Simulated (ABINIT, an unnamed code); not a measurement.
# GaP (F-43m): elastic constants by linear response, part 2 of 4

Wanted: the second derivatives of the energy of GaP (F-43m) by strain, field and displacement.

ABINIT 10.8.3; DFT LDA, scalar-relativistic, plane waves, PseudoDojo norm-conserving pseudopotentials.

So far, gap on the k-mesh (eV): step 2 (a probe with smearing) 1.50; step 5 (empty bands) 1.39. The relaxed cell has a = 5.388 Å (conventional setting).

### Step 6. Linear response at Γ

The derivative of the wavefunctions by k comes first, since the response to a field is built on it; then the field and the displacements that symmetry doesn't supply are solved at q = 0. Strain perturbations add the elastic and piezoelectric tensors.

It reads the wavefunctions written in step 4.

Input file dfpt_gamma.abi:

```
ndtset 2

# common to the responses
getwfk_filepath "gso_WFK"
kptopt 2
nqpt 1
qpt 0.0 0.0 0.0
asr 0
chneut 0

# d/dk
rfelfd1 2
rfdir1 1 1 1
iscf1 -3
tolwfr1 1.0d-20

# displacements, field, strain
rfphon2 1
rfatpol2 1 2
rfdir2 1 1 1
rfelfd2 3
getddk2 1
rfstrs2 3
tolvrs2 1.0d-10
prtwf2 0

# basis, mesh and filling
ecut 49.0
ecutsm 3.0
ngkpt 6 6 6
nshiftk 4
shiftk 
    0.5 0.5 0.5
    0.5 0.0 0.0
    0.0 0.5 0.0
    0.0 0.0 0.5
istwfk *1
occopt 1
nband 9
nstep 100
diemac 9.0
prtebands 0
prtgsr 0
useylm 1

# cell and atoms
acell 7.199113594 7.199113594 7.199113594
rprim 
    -0.7071067812 0.0 0.7071067812
    0.0 0.7071067812 0.7071067812
    -0.7071067812 0.7071067812 0.0
ntypat 2
znucl 31 15
natom 2
typat 1 2
xred 
    0.0 0.0 0.0
    0.25 0.25 0.25
pp_dirpath "./pseudo"
pseudos "Ga.upf, P.upf"
```

Launch:

```sh
OMP_NUM_THREADS=1 mpirun -n 8 abinit dfpt_gamma.abi > dfpt_gamma.log
```

Numbers of over 12 decimals in the logs are rounded to 6 here.

dfpt_gamma.abo, the main output file:

```text
[banners, grids, parts of the stress and lines that vanish by symmetry left out]
- input  file    -> dfpt_gamma.abi
- output file    -> dfpt_gamma.abo
- root for input  files -> dfpt_gammai
[...]
DATASET    1 : space group F-4 3 m (#216); Bravais cF (face-center cubic)
[...]
nfft =      110592          nkpt =         432
[...]
DATASET    2 : space group F-4 3 m (#216); Bravais cF (face-center cubic)
[...]
nfft =      110592          nkpt =         432
[...]
== DATASET  1 ==================================================================
[...]
cutoff_energies: {ecut:  49.0, pawecutdg:  -1.0, }
[...]
- 15.00000   5.00000  180309                  znucl, zion, pspdat
[...]
Perturbation : derivative vs k along direction   1
[...]
-ETOT  1  -42.834804294557     -4.283E+01 2.658E+00 0.000E+00
 ETOT  2  -42.990161000648     -1.554E-01 9.657E-02 0.000E+00
 ETOT  3  -42.993568047859     -3.407E-03 5.205E-03 0.000E+00
 ETOT  4  -42.993739576939     -1.715E-04 6.428E-04 0.000E+00
 ETOT  5  -42.993751859311     -1.228E-05 5.637E-05 0.000E+00
[...]
At SCF step   22   max residual=  1.00E-20 < tolwfr=  1.00E-20 =>converged.
[...]
Perturbation : derivative vs k along direction   2
[...]
-ETOT  1  -42.834804294259     -4.283E+01 2.658E+00 0.000E+00
[...]
At SCF step   22   max residual=  1.00E-20 < tolwfr=  1.00E-20 =>converged.
[...]
Perturbation : derivative vs k along direction   3
[...]
-ETOT  1  -42.834804293961     -4.283E+01 2.658E+00 0.000E+00
[...]
At SCF step   22   max residual=  1.00E-20 < tolwfr=  1.00E-20 =>converged.
[...]
1        1       1.8447684209   -0.0000000000
     1        2      -0.9223842105    0.0000000000
     1        3      -0.9223842105   -0.0000000000
     2        1      -0.9223842105    0.0000000000
     2        2       1.8447684209   -0.0000000000
     2        3       0.9223842105   -0.0000000000
     3        1      -0.9223842105   -0.0000000000
     3        2       0.9223842105   -0.0000000000
     3        3       1.8447684209    0.0000000000
[...]
== DATASET  2 ==================================================================
[...]
cutoff_energies: {ecut:  49.0, pawecutdg:  -1.0, }
[...]
Perturbation : displacement of atom   1   along direction   1
[...]
-ETOT  1   23.826143749654     -3.102E+04 3.393E+01 1.567E+02
[...]
At SCF step   11       vres2   =  4.49E-11 < tolvrs=  1.00E-10 =>converged.
[...]
Perturbation : displacement of atom   2   along direction   1
[...]
-ETOT  1   6.142668     -1.808E+02 2.178E+00 1.318E+03
[...]
At SCF step   10       vres2   =  4.49E-11 < tolvrs=  1.00E-10 =>converged.
[...]
Perturbation : homogeneous electric field along direction   1
[...]
-ETOT  1  -220.18336516813     -2.202E+02 6.029E+01 7.154E+04
[...]
At SCF step   12       vres2   =  4.93E-11 < tolvrs=  1.00E-10 =>converged.
[...]
-ETOT  1   16.380871332470     -1.600E+02 1.034E+01 5.511E+04
[...]
At SCF step   11       vres2   =  8.56E-11 < tolvrs=  1.00E-10 =>converged.
[...]
-ETOT  1   16.384053818737     -1.600E+02 1.034E+01 5.512E+04
[...]
-ETOT  1   16.383358292348     -1.600E+02 1.034E+01 5.512E+04
[...]
-ETOT  1   3.924075     -1.045E+02 2.120E+00 1.924E+04
[...]
-ETOT  1   3.923677     -1.045E+02 2.120E+00 1.924E+04
[...]
At SCF step   10       vres2   =  1.83E-11 < tolvrs=  1.00E-10 =>converged.
[...]
-ETOT  1   3.923805     -1.045E+02 2.120E+00 1.924E+04
[...]
ETOT  9  0.863759     -1.662E-10 3.435E-10 5.043E-09
 ETOT 10  0.863759     -1.025E-11 1.882E-11 1.806E-11
 At SCF step   10       vres2   =  1.81E-11 < tolvrs=  1.00E-10 =>converged.
[...]
Dielectric tensor, in cartesian coordinates,
[...]
1    4   1    4        10.7632684452        -0.0000000000
   1    4   2    4         0.0000000000        -0.0000000000
   1    4   3    4         0.0000000000        -0.0000000000
   2    4   1    4         0.0000000000        -0.0000000000
   2    4   2    4        10.7632684452        -0.0000000000
   2    4   3    4        -0.0000000000        -0.0000000000
   3    4   1    4         0.0000000000        -0.0000000000
   3    4   2    4        -0.0000000000        -0.0000000000
   3    4   3    4        10.7632684452        -0.0000000000
  Effective charges, in cartesian coordinates,
[...]
1    1   1    4         2.0463925272         0.0000000000
   2    1   1    4         0.0000000000         0.0000000000
   3    1   1    4        -0.0000000000         0.0000000000
   1    2   1    4        -2.0550180824         0.0000000000
   2    2   1    4        -0.0000000000         0.0000000000
[...]
Effective charges, in cartesian coordinates,
[...]
Rigid-atom elastic tensor , in cartesian coordinates,
[...]
Rigid-atom proper piezoelectric tensor, in cartesian coordinates,
[...]
2    4   2    6         0.0135124813         0.0000000000
   2    4   3    6        -0.0000000000         0.0000000000
   3    4   1    5         0.0000000000         0.0000000000
   3    4   2    5         0.0000000000         0.0000000000
   3    4   3    5         0.0000000000         0.0000000000
   3    4   1    6         0.0000000000         0.0000000000
   3    4   2    6         0.0000000000         0.0000000000
   3    4   3    6         0.0135124832         0.0000000000
  Phonon wavevector (reduced coordinates) :  0.00000  0.00000  0.00000
 Phonon energies in Hartree :
[...]
Phonon frequencies in cm-1    :
-  8.959698E-01  8.959699E-01  8.959701E-01  3.651122E+02  3.651122E+02
-  3.651122E+02
  Phonon at Gamma, with non-analyticity in the
[...]
Phonon energies in Hartree :
[...]
Phonon frequencies in cm-1    :
-  8.959698E-01  8.959699E-01  9.363493E-01  3.651122E+02  3.651122E+02
-  3.953151E+02
  Phonon at Gamma, with non-analyticity in the
[...]
Phonon energies in Hartree :
[...]
Phonon frequencies in cm-1    :
-  8.959698E-01  8.959701E-01  9.363491E-01  3.651122E+02  3.651122E+02
-  3.953151E+02
  Phonon at Gamma, with non-analyticity in the
[...]
Phonon energies in Hartree :
[...]
Phonon frequencies in cm-1    :
-  8.959699E-01  8.959700E-01  9.363490E-01  3.651122E+02  3.651122E+02
-  3.953151E+02
[...]
fcart2     0.0000000000E+00  0.0000000000E+00  0.0000000000E+00
           strten2     0.0000000000E+00  0.0000000000E+00  0.0000000000E+00
================================================================================
```

Read from the output:

- miss of the charge sum rule: 0.008626 e
- largest acoustic frequency at the zone centre before the sum rule: 0.9 cm⁻¹
- highest optical zone-centre mode (no LO-TO term): 365.1 cm⁻¹
- lowest optical zone-centre mode: 365.1 cm⁻¹
- mean high-frequency dielectric constant: 10.76
- largest Born charge in size (third of the trace): 2.055 e

Born charge (rows field, columns displacement), before the sum rule (e), principal values of the symmetric part by kind of site:

```
atom  atoms with these values    low  middle   high   mean
 Ga1                        1   2.05    2.05   2.05   2.05
  P2                        1  -2.06   -2.06  -2.06  -2.06
```

In full for P2:

```
-2.06  0.00  0.00
 0.00 -2.06  0.00
 0.00  0.00 -2.06
```

High-frequency dielectric tensor:

```
10.76  0.00  0.00
 0.00 10.76  0.00
 0.00  0.00 10.76
```

The acoustic modes at Γ come out as far as 0.9 cm⁻¹ from zero, where they should vanish, a small numerical error; the Born charges miss their sum rule by 0.0086 e, which is good.

### Step 7. Modes with the sum rule

anaddb reads the merged derivatives, imposes the acoustic sum rule and charge neutrality, and adds the LO-TO term along chosen directions. Relaxed-ion constants follow from the clamped ones, the internal strain and the force constants.

Input file anaddb.abi:

```
ddb_filepath "gamma_DDB"
output_file "anaddb.abo"
outdata_prefix "anaddb"
asr 1
chneut 1
enunit 2
eivec 1
nph1l 1
qph1l 0.0 0.0 0.0 1.0
dieflag 3
nph2l 3
qph2l 
    1.0 0.0 0.0 0.0
    0.0 0.0 1.0 0.0
    1.0 1.0 1.0 0.0
elaflag 3
instrflag 1
piezoflag 3
```

Input file mrgddb.in:

```
gamma_DDB
merged
2
dfpt_gammao_DS2_DDB
gso_DDB
```

Launch:

```sh
mrgddb < mrgddb.in > mrgddb.log
OMP_NUM_THREADS=1 anaddb anaddb.abi > anaddb.log
```

anaddb.abo, the main output file:

```text
[banners, grids, parts of the stress and lines that vanish by symmetry left out]
-outvars_anaddb: echo values of input variables ----------------------

 Flags :
[...]
Dielectric Tensor and Effective Charges
[...]
Effective charge tensors after
[...]
Phonon wavevector (reduced coordinates) :  0.00000  0.00000  0.00000
 Phonon energies in Hartree :
[...]
Phonon energies in meV     :
-  0.000000E+00  0.000000E+00  0.000000E+00  4.526808E+01  4.526808E+01
-  4.526808E+01
 Phonon frequencies in cm-1    :
-  0.000000E+00  0.000000E+00  0.000000E+00  3.651117E+02  3.651117E+02
-  3.651117E+02
 Phonon frequencies in Thz     :
-  0.000000E+00  0.000000E+00  0.000000E+00  1.094577E+01  1.094577E+01
-  1.094577E+01
 Phonon energies in Kelvin  :
-  0.000000E+00  0.000000E+00  0.000000E+00  5.253142E+02  5.253142E+02
-  5.253142E+02
[...]
-  1  0.00000000E+00  0.00000000E+00 -2.33406097E-03
-     0.00000000E+00  0.00000000E+00  0.00000000E+00
-  2  0.00000000E+00  0.00000000E+00 -2.33406097E-03
-     0.00000000E+00  0.00000000E+00  0.00000000E+00
[...]
-  1  0.00000000E+00 -2.33406097E-03  0.00000000E+00
-     0.00000000E+00  0.00000000E+00  0.00000000E+00
-  2  0.00000000E+00 -2.33406097E-03  0.00000000E+00
-     0.00000000E+00  0.00000000E+00  0.00000000E+00
[...]
-  1  2.33406097E-03  0.00000000E+00  0.00000000E+00
-     0.00000000E+00  0.00000000E+00  0.00000000E+00
-  2  2.33406097E-03  0.00000000E+00  0.00000000E+00
-     0.00000000E+00  0.00000000E+00  0.00000000E+00
[...]
-  1  0.00000000E+00  1.97559157E-07  1.55568312E-03
-     0.00000000E+00  0.00000000E+00  0.00000000E+00
-  2  0.00000000E+00 -4.44712435E-07 -3.50189602E-03
-     0.00000000E+00  0.00000000E+00  0.00000000E+00
[...]
-  1  1.80814040E-07  1.55568311E-03 -1.97560739E-07
-     0.00000000E+00  0.00000000E+00  0.00000000E+00
-  2 -4.07018601E-07 -3.50189600E-03  4.44715994E-07
-     0.00000000E+00  0.00000000E+00  0.00000000E+00
[...]
-  1  1.55568312E-03 -1.80815767E-07  0.00000000E+00
-     0.00000000E+00  0.00000000E+00  0.00000000E+00
-  2 -3.50189603E-03  4.07022490E-07  0.00000000E+00
-     0.00000000E+00  0.00000000E+00  0.00000000E+00
[...]
-     1          0.000000    -0.000000     0.000000     0.000000
-     2         -0.000000     0.000000     0.000000     0.000000
-     3         -0.000000    -0.000000    -0.000000     0.000000
-     4          0.000024     0.000344     2.706651     2.706651
-     5          0.000315     2.706651    -0.000344     2.706651
-     6          2.706651    -0.000315    -0.000024     2.706651
[...]
-   1     Real    0.0000E+00  0.0000E+00  0.0000E+00  0.0000E+00  0.0000E+00  0.0000E+00  0.0000E+00
[...]
-   2     Real    0.0000E+00  0.0000E+00  0.0000E+00  0.0000E+00  0.0000E+00  0.0000E+00  0.0000E+00
[...]
-   3     Real    0.0000E+00  0.0000E+00  0.0000E+00  0.0000E+00  0.0000E+00  0.0000E+00  0.0000E+00
[...]
-   4     Real    0.0000E+00  1.7348E-12  1.0757E-04  1.1957E-13  9.4154E-10  1.3661E-08  1.0757E-04
[...]
-   5     Real    1.4532E-12  1.0757E-04  1.7348E-12  1.2503E-08 -1.5878E-12 -1.3661E-08  1.0757E-04
[...]
-   6     Real    1.0757E-04  1.4532E-12  0.0000E+00 -1.2503E-08 -9.3995E-10  1.0925E-13  1.0757E-04
[...]
Phonon at Gamma, with non-analyticity in the
[...]
Phonon energies in Hartree :
[...]
Phonon energies in meV     :
-  0.000000E+00  0.000000E+00  0.000000E+00  4.526808E+01  4.526808E+01
-  4.900695E+01
 Phonon frequencies in cm-1    :
-  0.000000E+00  0.000000E+00  0.000000E+00  3.651117E+02  3.651117E+02
-  3.952677E+02
 Phonon frequencies in Thz     :
-  0.000000E+00  0.000000E+00  0.000000E+00  1.094577E+01  1.094577E+01
-  1.184983E+01
 Phonon energies in Kelvin  :
-  0.000000E+00  0.000000E+00  0.000000E+00  5.253142E+02  5.253142E+02
-  5.687020E+02
[...]
-  1  0.00000000E+00  0.00000000E+00 -2.33406097E-03
-     0.00000000E+00  0.00000000E+00  0.00000000E+00
-  2  0.00000000E+00  0.00000000E+00 -2.33406097E-03
-     0.00000000E+00  0.00000000E+00  0.00000000E+00
[...]
Phonon at Gamma, with non-analyticity in the
[...]
Phonon energies in Hartree :
[...]
Phonon energies in meV     :
-  0.000000E+00  0.000000E+00  0.000000E+00  4.526808E+01  4.526808E+01
-  4.900695E+01
 Phonon frequencies in cm-1    :
-  0.000000E+00  0.000000E+00  0.000000E+00  3.651117E+02  3.651117E+02
-  3.952677E+02
 Phonon frequencies in Thz     :
-  0.000000E+00  0.000000E+00  0.000000E+00  1.094577E+01  1.094577E+01
-  1.184983E+01
 Phonon energies in Kelvin  :
-  0.000000E+00  0.000000E+00  0.000000E+00  5.253142E+02  5.253142E+02
-  5.687020E+02
[...]
Phonon at Gamma, with non-analyticity in the
[...]
Phonon energies in Hartree :
[...]
Phonon energies in meV     :
-  0.000000E+00  0.000000E+00  0.000000E+00  4.526808E+01  4.526808E+01
-  4.900695E+01
 Phonon frequencies in cm-1    :
-  0.000000E+00  0.000000E+00  0.000000E+00  3.651117E+02  3.651117E+02
-  3.952677E+02
 Phonon frequencies in Thz     :
-  0.000000E+00  0.000000E+00  0.000000E+00  1.094577E+01  1.094577E+01
-  1.184983E+01
 Phonon energies in Kelvin  :
-  0.000000E+00  0.000000E+00  0.000000E+00  5.253142E+02  5.253142E+02
-  5.687020E+02
[...]
-  1  0.00000000E+00  2.33406096E-03  0.00000000E+00
-     0.00000000E+00  0.00000000E+00  0.00000000E+00
-  2  0.00000000E+00  2.33406096E-03  0.00000000E+00
-     0.00000000E+00  0.00000000E+00  0.00000000E+00
[...]
-  1  2.33406097E-03  0.00000000E+00  0.00000000E+00
-     0.00000000E+00  0.00000000E+00  0.00000000E+00
-  2  2.33406097E-03  0.00000000E+00  0.00000000E+00
-     0.00000000E+00  0.00000000E+00  0.00000000E+00
[...]
-  1  2.30167551E-04  9.66739766E-04 -1.19690732E-03
-     0.00000000E+00  0.00000000E+00  0.00000000E+00
-  2 -5.18115047E-04 -2.17616435E-03  2.69427940E-03
-     0.00000000E+00  0.00000000E+00  0.00000000E+00
[...]
-  1  1.24918223E-03 -8.23922059E-04 -4.25260166E-04
-     0.00000000E+00  0.00000000E+00  0.00000000E+00
-  2 -2.81195201E-03  1.85467680E-03  9.57275212E-04
-     0.00000000E+00  0.00000000E+00  0.00000000E+00
[...]
Direction                     Dielectric constant
[...]
Elastic Tensor (clamped ion) (unit:10^2GP):
[...]
Elastic Tensor (relaxed ion) (unit:10^2GP):
[...]
Calculation of the tensor related to piezoelectric effetc
[...]
Proper piezoelectric constants (clamped ion) (unit:c/m^2)
[...]
Increase cutoff energy or k-points sampling.
[...]
Proper piezoelectric constants (relaxed ion) (unit:c/m^2)
[...]
0.00000000      0.12671960      0.00000000
     -0.00000000      0.00000000      0.12671967
-
```

Numbers from this step:

```
mean static dielectric constant      : 12.61
highest mode moved by the LO-TO term : 395.3 cm⁻¹
```

No LO-TO term; unit eigenvectors of the mass-weighted matrix, from anaddb's displacements. The modes at Γ (shares of kinetic energy by element, %):

```
mode  frequency (cm⁻¹)  symmetry  Ga %  P %
   1               0.0  acoustic    69   31
   2               0.0  acoustic    69   31
   3               0.0  acoustic    69   31
   4             365.1        T2    31   69
   5             365.1        T2    31   69
   6             365.1        T2    31   69
```

Displacements in mode 4 (365.1 cm⁻¹), the largest set to 1:
```
Ga1  0.00  0.00  0.44
P2   0.00  0.00 -1.00
```

Trace of the oscillator strength, degenerate modes summed. Lines of the infrared spectrum (strongest = 100):

```
position (cm⁻¹)  lines merged  IR intensity, relative
            365             3                     100
```

Static dielectric tensor (ions relaxed, fixed cell):

```
12.61  0.00  0.00
 0.00 12.61  0.00
 0.00  0.00 12.61
```

C, clamped ions (GPa):

```
142.4  63.7  63.7   0.0   0.0   0.0
 63.7 142.4  63.7   0.0   0.0   0.0
 63.7  63.7 142.4   0.0   0.0   0.0
  0.0   0.0   0.0  96.3   0.0   0.0
  0.0   0.0   0.0   0.0  96.3   0.0
  0.0   0.0   0.0   0.0   0.0  96.3
```

C, relaxed ions (GPa):

```
142.4  63.7  63.7   0.0   0.0   0.0
 63.7 142.4  63.7   0.0   0.0   0.0
 63.7  63.7 142.4   0.0   0.0   0.0
  0.0   0.0   0.0  70.8   0.0   0.0
  0.0   0.0   0.0   0.0  70.8   0.0
  0.0   0.0   0.0   0.0   0.0  70.8
```

Piezoelectric e, clamped ions (C/m²). Tensor:

```
field along  xx  yy  zz      yz      xz      xy
          x   0   0   0  0.7731       0       0
          y   0   0   0       0  0.7731       0
          z   0   0   0       0       0  0.7731
```

Piezoelectric e, relaxed ions (C/m²). Tensor:

```
field along  xx  yy  zz      yz      xz      xy
          x   0   0   0  0.1267       0       0
          y   0   0   0       0  0.1267       0
          z   0   0   0       0       0  0.1267
```

The rule moves no optical mode by more than 0.1 cm⁻¹.

(Part 2 of 4 ends here.)

[Host names and launcher messages were left out of these logs when they were recorded.]

[Logs are printed without paths, hosts, clocks, repeated set-up lines and the standing remarks that a program may print on its own settings, such as how far it seeks lower states.]

[Hosts, paths, dates, database ids (printed as entryN), source tags and the programs' standing remarks are cut or masked in the printed files.]
